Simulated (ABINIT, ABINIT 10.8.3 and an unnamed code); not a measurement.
# Do two plane-wave codes agree on MoSe2 (P6_3/mmc)?

Wanted: a cross-check of GW on MoSe2 (P6_3/mmc) between programs and kinds of potentials.

Calculated with ABINIT 10.8.3 and the unnamed code; PBE and many-body steps on it, plane waves.

The database entry behind the starting cell has ideal inner coordinates that were not refined, so it need not match the best structure at ambient conditions.

### 1. The structure

The structure is hexagonal, space group P6_3/mmc (No. 194). Conventional cell: a = 3.288 Å, b = 3.288 Å, c = 12.900 Å, α = 90.00°, β = 90.00°, γ = 120.00°. Nearest to Mo lie 6 Se at 2.49 Å. Nearest to Se lie 3 Mo at 2.49 Å. Farther neighbours and most contacts between anions are not listed.

Structure file:

```cif
data_structure
_symmetry_space_group_name_H-M 'P6_3/mmc'
_symmetry_Int_Tables_number 194
_cell_length_a 3.2880
_cell_length_b 3.2880
_cell_length_c 12.9000
_cell_angle_alpha 90.000
_cell_angle_beta 90.000
_cell_angle_gamma 120.000
_cell_volume 120.78
loop_
_atom_site_label
_atom_site_type_symbol
_atom_site_symmetry_multiplicity
_atom_site_Wyckoff_symbol
_atom_site_fract_x
_atom_site_fract_y
_atom_site_fract_z
_atom_site_occupancy
Mo1 Mo 2 c 0.33333 0.66667 0.25000 1
Se1 Se 4 f 0.33333 0.66667 0.62500 1
```

The cell and positions come from the Crystallography Open Database and are kept as given unless a step says otherwise.

### 2. Empty states on the mesh, 6×6×1 mesh, 464 bands

This step: ABINIT 10.8.3; DFT, PBE, plane waves, norm-conserving pseudopotentials.

The sums over transitions need many empty states on a uniform mesh; this step solves for them.

run.abi

```
acell 3*1.0 Angstrom
rprim 
  3.287999999975 0.000000000006 0.000000000000
  -1.643999999993 2.847491527619 0.000000000000
  0.000000000000 0.000000000000 12.900000000000
ntypat 2
znucl 42 34
natom 6
typat 1 1 2 2 2 2
xred 
  0.333333333333 0.666666666667 0.250000000000
  0.666666666667 0.333333333333 0.750000000000
  0.333333333333 0.666666666667 0.625000000000
  0.666666666667 0.333333333333 0.125000000000
  0.333333333333 0.666666666667 0.875000000000
  0.666666666667 0.333333333333 0.375000000000
pp_dirpath "pseudos"
pseudos "Mo.upf, Se.upf"
ecut 48
ngkpt 6 6 1
nshiftk 1
shiftk 0 0 0
kptopt 1
chksymbreak 0
iscf -2
irdden 1
istwfk *1
nband 464
nbdbuf 42
tolwfr 1e-09
nstep 60
prtvol 0
indata_prefix "in"
outdata_prefix "out"
tmpdata_prefix "tmp"
```

On the command line:

```console
$ OMP_NUM_THREADS=1 mpirun -n 16 abinit run.abi > log
```

Numbers of over 12 decimals in the logs are rounded to 6 here.

The program printed:

```text
.Version 10.8.3 of ABINIT. v10.8.2 released Aug 2026.

 Symmetries : space group P6_3/m m c (#194); Bravais hP (primitive hexag.)
[... echo of the input left out ...]
== DATASET  1 ==================================================================
-   mpi_nproc: 16, omp_nthreads: 1 (-1 if OMP is not activated)
-    --> not optimal distribution: autoparal keyword recommended in input file <--

--- !DatasetInfo
iteration_state: {dtset: 1, }
dimensions: {natom: 6, nkpt: 7, mband: 464, nsppol: 1, nspinor: 1, nspden: 1, mpw: 12975, }
[...]
4.62012    4.62012    4.62533    4.62533    4.65374    4.65382    4.68530    4.68604
   4.69739    4.69899    4.70031    4.70216    4.70509    4.70831    4.71231    4.71831
 prteigrs : prtvol=0 or 1, do not print more k-points.

== END DATASET(S) ==============================================================
================================================================================

 -outvars: echo values of variables after computation  --------
            nband         464
             nkpt           7
          spgroup         194
 [... the other variables as echoed above ...]

 Calculation completed.
```

It took 13 min on 16 MPI ranks of Intel Xeon 6975P-C (Granite Rapids), shared host; peak memory 2.2 GiB.

This step gave:

```
gap                                                           : 0.8933 eV
k of the valence top                                          : 0, 0, 0
k of the conduction bottom                                    : 0.3333, 0.3333, 0
least direct gap                                              : 1.376 eV
k points computed                                             : 7
lowest point of the top converged band, above the valence top : 106.7911 eV
```

On this mesh the gap is 0.893 eV.

The density comes from a self-consistent run that is not shown.

### 3. Screening, 6×6×1 mesh, 209 bands, screening to 141.5 eV

The RPA dielectric matrix is built and inverted for each q.

This step: RPA screening on PBE, plane waves, norm-conserving pseudopotentials.

Edit run.abi of step 2 so:

```diff
@@ -24,10 +24,11 @@
 chksymbreak 0
-iscf -2
-irdden 1
 istwfk *1
-nband 464
-nbdbuf 42
-tolwfr 1e-09
-nstep 60
-prtvol 0
+occopt 1
+irdwfk 1
+optdriver 3
+nband 209
+ecuteps 5.2
+inclvkb 2
+awtr 1
+symchi 1
 indata_prefix "in"
```

The program printed:

```text
.Version 10.8.3 of ABINIT. v10.8.2 released Aug 2026.

 Symmetries : space group P6_3/m m c (#194); Bravais hP (primitive hexag.)
[... echo of the input left out ...]
== DATASET  1 ==================================================================
-   mpi_nproc: 16, omp_nthreads: 1 (-1 if OMP is not activated)

--- !DatasetInfo
iteration_state: {dtset: 1, }
dimensions: {natom: 6, nkpt: 7, mband: 209, nsppol: 1, nspinor: 1, nspden: 1, mpw: 12975, }
cutoff_energies: {ecut:  48.0, pawecutdg:  -1.0, }
electrons: {nelect:   1.24000000E+02, charge:   0.00000000E+00, occopt:   1.00000000E+00, tsmear:   1.00000000E-02, }

 SCREENING: Calculation of the susceptibility and dielectric matrices

 Based on a program developped by R.W. Godby, V. Olevano, G. Onida, and L. Reining.
 Incorporated in ABINIT by V. Olevano, G.-M. Rignanese, and M. Torrent.
.Using double precision arithmetic ; gwpc =  8

[... cell and pseudopotentials left out ...]
--------------------------------------------------------------------------------

 ==== K-mesh for the wavefunctions ====
 Number of points in the irreducible wedge :     7
[... list of points left out ...]
 Together with 24 symmetry operations and time-reversal symmetry
 yields    36 points in the full Brillouin Zone.

 ==== Q-mesh for the screening function ====
 Number of points in the irreducible wedge :     7
[... list of points left out ...]
 Together with 24 symmetry operations and time-reversal symmetry
 yields    36 points in the full Brillouin Zone.

 setmesh: FFT mesh size selected  =    24x   24x  108
          total number of points  =        62208

 vcoul_init : cutoff-mode = AUXILIARY_FUNCTION
 q-points for optical limit:   1
     1)      0.000010    0.000020    0.000030

- screening: taking advantage of time-reversal symmetry
- Maximum band index for partially occupied states nbvw = 62
- Remaining bands to be divided among processors   nbcw = 147
- Number of bands treated by each node ~9

 Number of electrons calculated from density =  124.0000; Expected =  124.0000
 average of density, n =  0.152139
 r_s =    1.1620
 omega_plasma =   37.6250 [eV]

 calculating chi0 at frequencies [eV] :
  1    0.000000E+00    0.000000E+00
  2    0.000000E+00    3.762497E+01

--------------------------------------------------------------------------------
  q-point number  1        q = ( 0.000000, 0.000000, 0.000000) [r.l.u.]
--------------------------------------------------------------------------------
[... chi0 elements left out ...]
 For q-point:  0.000010 0.000020 0.000030
  dielectric constant =  15.7555
  dielectric constant without local fields =  17.5575

  Average fulfillment of the sum rule on Im[epsilon] for q-point    1 :     41.76  [%]
[... wings left out ...]
  q-point number  2        q = ( 0.166667, 0.000000, 0.000000) [r.l.u.]
--------------------------------------------------------------------------------
[... chi0 elements left out ...]
  Average fulfillment of the sum rule on Im[epsilon] for q-point    2 :     42.97  [%]

 [... 5 further q-points ...]
```

It took 3.6 min on 16 MPI ranks; peak memory 12 GiB; 58 min of CPU time.

Numbers from this step:

```
ε∞ with local fields, on this mesh, along the program's q direction : 15.76
the same without local fields                                       : 17.56
plasma frequency                                                    : 37.62 eV
plane waves in the screening matrix                                 : 463
```

Local fields lower ε∞ by 10 %. On a Γ-centred mesh this coarse the value itself is usually too large, while a short band sum pulls it down.

### 4. ABINIT, norm-conserving, Godby-Needs plasmon pole

The self-energy is evaluated for the states that the input lists, and the levels follow from it, in one-shot runs by the linearised quasiparticle equation.

This step: G0W0 on PBE, plane waves, norm-conserving pseudopotentials.

Edit run.abi of step 3 so:

```diff
@@ -27,8 +27,17 @@
 irdwfk 1
-optdriver 3
+optdriver 4
 nband 209
+gwcalctyp 0
+ecutsigx 48
+symsigma 1
+nkptgw 2
+kptgw 
+  0.0000000000 0.0000000000 0.0000000000
+  0.3333333333 0.3333333333 0.0000000000
+bdgw 
+  61 64
+  61 64
 ecuteps 5.2
-inclvkb 2
-awtr 1
-symchi 1
+irdscr 1
+ppmodel 1
 indata_prefix "in"
```

The program printed:

```text
.Version 10.8.3 of ABINIT. v10.8.2 released Aug 2026.

 Symmetries : space group P6_3/m m c (#194); Bravais hP (primitive hexag.)
[... echo of the input left out ...]
== DATASET  1 ==================================================================
-   mpi_nproc: 16, omp_nthreads: 1 (-1 if OMP is not activated)

--- !DatasetInfo
iteration_state: {dtset: 1, }
dimensions: {natom: 6, nkpt: 7, mband: 209, nsppol: 1, nspinor: 1, nspden: 1, mpw: 12975, }
cutoff_energies: {ecut:  48.0, pawecutdg:  -1.0, }
electrons: {nelect:   1.24000000E+02, charge:   0.00000000E+00, occopt:   1.00000000E+00, tsmear:   1.00000000E-02, }

 SIGMA: Calculation of the GW corrections

 Based on a program developped by R.W. Godby, V. Olevano, G. Onida, and L. Reining.
 Incorporated in ABINIT by V. Olevano, G.-M. Rignanese, and M. Torrent.
.Using double precision arithmetic ; gwpc =  8

[... cell and pseudopotentials left out ...]
--------------------------------------------------------------------------------

 ==== K-mesh for the wavefunctions ====
 Number of points in the irreducible wedge :     7
[... list of points left out ...]
 Together with 24 symmetry operations and time-reversal symmetry
 yields    36 points in the full Brillouin Zone.

 ==== Q-mesh for screening function ====
 Number of points in the irreducible wedge :     7
[... list of points left out ...]
 Together with 24 symmetry operations and time-reversal symmetry
 yields    36 points in the full Brillouin Zone.

 vcoul_init : cutoff-mode = AUXILIARY_FUNCTION
 q-points for optical limit:   1
     1)      0.000010    0.000020    0.000030
 setmesh: FFT mesh size selected  =    36x   36x  160
          total number of points  =       207360

 Number of electrons calculated from density =  124.0000; Expected =  124.0000
 average of density, n =  0.152139
 r_s =    1.1620
 omega_plasma =   37.6250 [eV]

 === KS Band Gaps ===
  >>>> For spin  1
   Minimum direct gap =   1.3759 [eV], located at k-point      :   0.3333  0.3333  0.0000
   Fundamental gap    =   0.8933 [eV], Top of valence bands at :   0.0000  0.0000  0.0000
                                       Bottom of conduction at :   0.3333  0.3333  0.0000
 SIGMA fundamental parameters:
 PLASMON POLE MODEL  1
 number of plane-waves for SigmaX                12965
 number of plane-waves for SigmaC and W            463
 number of plane-waves for wavefunctions         12965
 number of bands                                   209
 number of independent spin polarizations            1
 number of spinorial components                      1
 number of k-points in IBZ                           7
 number of q-points in IBZ                           7
 number of symmetry operations                      24
 number of k-points in BZ                           36
 number of q-points in BZ                           36
 number of frequencies for dSigma/dE                 9
 frequency step for dSigma/dE [eV]                0.25
 number of omega for Sigma on real axis              0
 max omega for Sigma on real axis  [eV]           0.00
 zcut for avoiding poles [eV]                     0.10

 EPSILON^-1 parameters (SCR file):
 dimension of the eps^-1 matrix on file            463
 dimension of the eps^-1 matrix used               463
 number of plane-waves for wavefunctions         12965
 number of bands                                   209
 number of q-points in IBZ                           7
 number of frequencies                               2
 number of real frequencies                          1
 number of imag frequencies                          1

 matrix elements of self-energy operator (all in [eV])

 Perturbative Calculation

--- !SelfEnergy_ee
iteration_state: {dtset: 1, }
kpoint     : [   0.000,    0.000,    0.000, ]
spin       : 1
KS_gap     :    2.414
QP_gap     :    2.800
Delta_QP_KS:    0.386
data: !SigmaeeData |
     Band     E0 <VxcDFT>   SigX SigC(E0)      Z dSigC/dE  Sig(E)    E-E0       E
       61   8.363 -14.862 -17.033   1.961   0.802  -0.247 -15.030  -0.169   8.195
       62   9.239 -16.961 -17.537   0.917   0.788  -0.270 -16.693   0.268   9.507
       63  11.653 -16.441 -12.097  -3.523   0.796  -0.256 -15.787   0.654  12.307
       64  11.653 -16.441 -12.097  -3.523   0.796  -0.256 -15.787   0.654  12.307

--- !SelfEnergy_ee
iteration_state: {dtset: 1, }
kpoint     : [   0.333,    0.333,    0.000, ]
spin       : 1
KS_gap     :    1.376
QP_gap     :    1.819
Delta_QP_KS:    0.443
data: !SigmaeeData |
     Band     E0 <VxcDFT>   SigX SigC(E0)      Z dSigC/dE  Sig(E)    E-E0       E
       61   8.583 -16.246 -16.767   0.837   0.787  -0.270 -15.997   0.249   8.832
       62   8.756 -16.754 -17.196   0.823   0.786  -0.272 -16.455   0.299   9.055
       63  10.132 -17.558 -13.413  -3.198   0.783  -0.276 -16.816   0.742  10.874
       64  10.132 -17.558 -13.413  -3.198   0.783  -0.276 -16.816   0.742  10.874

== END DATASET(S) ==============================================================
================================================================================

 -outvars: echo values of variables after computation  --------
           etotal      0.0000000000E+00
            nband         209
             nkpt           7
          spgroup         194
 [... the other variables as echoed above ...]

 Calculation completed.
```

Elapsed: 24 s, on 16 MPI ranks; peak memory 5.8 GiB.

Numbers from this step:

```yaml
g0w0_gap_on_the_points_computed: 1.367 eV
starting_gap_on_the_mesh: 0.8933 eV
k_of_the_valence_top: 0, 0, 0
k_of_the_conduction_bottom: 0.3333, 0.3333, 0
z_at_the_valence_top: 0.788
z_at_the_conduction_bottom: 0.783
least_direct_g0w0_gap_on_the_computed_points: 1.819 eV
```

The gap on the mesh goes from 0.89 eV to 1.37 eV, a correction of +0.47 eV.

[end of part 1 of 2]

[Paths, hosts, dates, memory and timing lines, banners, echoed tables and standing remarks are left out of the program output.]

[Logs are printed without paths, hosts, clocks, repeated set-up lines and the standing remarks that a program may print on its own settings, such as how far it seeks lower states.]

[Runs of the session that timed out or met a known fault of the program may be left out.]

[Hosts, paths, dates, database ids (printed as entryN), source tags and the programs' standing remarks are cut or masked in the printed files.]

[G0W0 gaps are taken among the corrected bands and points alone; a level outside them can change the order at an edge.]

[Where the unnamed code stands beside ABINIT at settings called matched, ABINIT's density can come from a denser mesh and the files from another edition; pairs whose starting gaps differed by over 0.03 eV were left out, so agreement reads better than it is.]
